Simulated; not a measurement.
# Be (P6_3/mmc, 2 atoms in the cell): energy less the reference against volume, fitted and tested on a withheld row

System: Be (P6_3/mmc, 2 atoms in the cell), 2 Be in the cell. From the study “Be (P6_3/mmc, 2 atoms in the cell): zone-centre modes under pressure”.

Method: DFT PBEsol, scalar-relativistic, plane waves, PAW; PAW set soft_1. Settings shared by all rows: cutoff 420 eV. The PAW files were made for PBE; the program adapts parts of them to the functional of the run, but their partial waves stay those of PBE, an approximation that was not tested in this session. Only the zone centre was solved, so an instability at another wavevector cannot show here.

Each row is one cell with its response, relaxed at fixed volume as far as symmetry leaves anything free; energies are extrapolated to zero smearing, and E0 is that at rest; shape and atoms are relaxed in each cell where symmetry leaves them free; all runs use 24×24×12 k points and Methfessel-Paxton smearing of 0.2 eV.

Results; the value marked ? is withheld:

```tsv
volume (Å³/atom)	energy less the reference (meV/atom)
7.0514	35.16
7.2081	21.82
7.3648	11.91
7.5215	5.14
7.6782	1.25
7.7566	0.31
7.8349	0.00
7.9916	?
8.1483	4.56
8.305	9.98
```

Choose a law, fit it, and give the withheld energy less the reference (volume = 7.9916 Å³/atom).

**Law.** Energy against volume follows the Birch–Murnaghan form, which is a polynomial in the Eulerian strain: third order, a cubic in t = (V/7.7566)^(−2/3) − 1. In symbols, E = c0 + c1 t + c2 t² + c3 t³, with energy less the reference in meV/atom.

**Fit.** Least squares on 9 rows gives c0 = 0.30981, c1 = 92.1178, c2 = 6845.01 and c3 = -2324.23.

```tsv
volume (Å³/atom)	t	computed	fit	computed − fit
7.0514	0.065608	35.16	35.161	-0.001
7.2081	0.050107	21.82	21.819	0.001
7.3648	0.035159	11.91	11.909	0.001
7.5215	0.020731	5.14	5.141	-0.001
7.6782	0.0067956	1.25	1.251	-0.001
7.7566	0	0.31	0.310	0.000
7.8349	-0.0066736	0.00	0.001	-0.001
8.1483	-0.03231	4.56	4.558	0.002
8.305	-0.044521	9.98	9.981	-0.001
```

The slope vanishes at t = -0.006706, so the minimum lies at V = 7.7566 × (1 + t)^(−3/2) = 7.835 Å³/atom. There B = V d²E/dV² = (4/9)(1 + t)² (d²E/dt²) / V = 124 GPa.

**Prediction.** At volume = 7.9916 Å³/atom, t = -0.019701, so the law predicts 1.170 meV/atom. The computed value is 1.17 meV/atom, within one unit of its last digit of the prediction. The row lies between fitted rows, so this is an interpolation. The miss is of the size of the rounding of the printed values.

Measured cost of this study's runs, whether or not they are used above (PBEsol, Be, 2 atoms, cutoff 420 eV), all on 4 threads of AMD EPYC 9B45 (Zen 5), shared host:

| run | k-mesh | runs | wall time |
| --- | --- | --- | --- |
| cell relaxation | 21×21×12 | 1 | 1.6 s |
| cell relaxation | 24×24×12 | 10 | 1.3 to 1.5 s each |
| DFPT phonons | 24×24×12 | 10 | 2.5 to 2.9 s each |

[Logs are printed without paths, hosts, clocks, repeated set-up lines and the standing remarks that a program may print on its own settings, such as how far it seeks lower states.]

[Hosts, paths, dates, database ids (printed as entryN), source tags and the programs' standing remarks are cut or masked in the printed files.]
